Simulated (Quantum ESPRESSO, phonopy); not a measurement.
## TePb: energy less the reference against volume, fitted and tested on a withheld row

System: TePb, 1 Te and 1 Pb in the cell, space group Fm-3m. From the study “TePb (Fm-3m): phonons against volume”.

Method: DFT LDA, scalar-relativistic, plane waves, GBRV ultrasoft pseudopotentials (Quantum ESPRESSO 7.5). Settings shared by all rows: cutoff 40 Ry. The supercell is 7.5 Å across at its narrowest and was not tested against a larger one: only its own wavevectors are exact, and acoustic branches between them, with the entropy at low temperature, can be off.

The table, with one value held back:

```csv
volume (Å³/atom),energy less the reference (meV/atom)
31.393,5.00
31.878,1.26
32.364,0.00
32.849,?
33.334,4.00
33.982,11.04
```

**Question.** What energy less the reference should the row at volume = 32.849 Å³/atom hold? Fit a suitable law to the other rows.

**Law.** Energy against volume follows the Birch–Murnaghan form, which is a polynomial in the Eulerian strain: second order (which fixes B′ at 4), a parabola in t = (V/32.849)^(−2/3) − 1. In symbols, E = c0 + c1 t + c2 t², with energy less the reference in meV/atom.

**Fit.** Least squares on 5 rows gives c0 = 0.95089, c1 = -205.802 and c2 = 10995.9.

```csv
volume (Å³/atom),t,computed,fit,computed − fit
31.393,0.030686,5.00,4.990,0.010
31.878,0.020205,1.26,1.282,-0.022
32.364,0.0099657,0.00,-0.008,0.008
33.334,-0.0097235,4.00,3.992,0.008
33.982,-0.022353,11.04,11.045,-0.005
```

The slope vanishes at t = 0.009358, so the minimum lies at V = 32.849 × (1 + t)^(−3/2) = 32.39 Å³/atom. There B = V d²E/dV² = (4/9)(1 + t)² (d²E/dt²) / V = 49.3 GPa.

**Prediction.** At volume = 32.849 Å³/atom, t = 0, so the law predicts 0.951 meV/atom. The computed value is 1.02 meV/atom, 0.069 above the prediction. The row lies between fitted rows, so this is an interpolation. The miss is 5.7 times the rms residual of the fit, 0.012.

Measured cost of this study's runs, whether or not they are used above (LDA, TePb, cutoff 40 Ry), on shared hosts:

| program | run | atoms | k-mesh | supercell | hardware | runs | wall time |
| --- | --- | --- | --- | --- | --- | --- | --- |
| Quantum ESPRESSO's pw.x | SCF | 2 | 6×6×6 | – | 8 MPI ranks of AMD EPYC (Zen 3) | 1 | 12 s |
| Quantum ESPRESSO's pw.x | cell relaxation | 2 | 8×8×8 | – | 8 MPI ranks of AMD EPYC (Zen 3) | 1 | 69 s |
| Quantum ESPRESSO's pw.x | SCF | 2 | 8×8×8 | – | 8 MPI ranks of AMD EPYC (Zen 3) | 6 | 13 to 28 s each |
| Quantum ESPRESSO's ph.x | phonons by linear response | 2 | 8×8×8 | – | 8 MPI ranks of AMD EPYC (Zen 3) | 6 | 2.6 to 3.8 min each |
| Quantum ESPRESSO's pw.x | SCF | 16 in the unit cell | 4×4×4 | 2×2×2 | 4 MPI ranks of AMD EPYC (Zen 3) | 6 | 15 to 21 min each |
| Quantum ESPRESSO's pw.x | SCF | 16 in the unit cell | 3×3×3 | 2×2×2 | 4 MPI ranks of AMD EPYC (Zen 3) | 1 | 8.1 min |

Each time is that of one step. Some steps read the files of earlier runs, which need not all be listed here.

[Logs are printed without paths, hosts, clocks, repeated set-up lines and the standing remarks that a program may print on its own settings, such as how far it seeks lower states.]

[Hosts, paths, dates, database ids (printed as entryN), source tags and the programs' standing remarks are cut or masked in the printed files.]

[A step with changed settings may run another functional than the one named; its input shows which.]
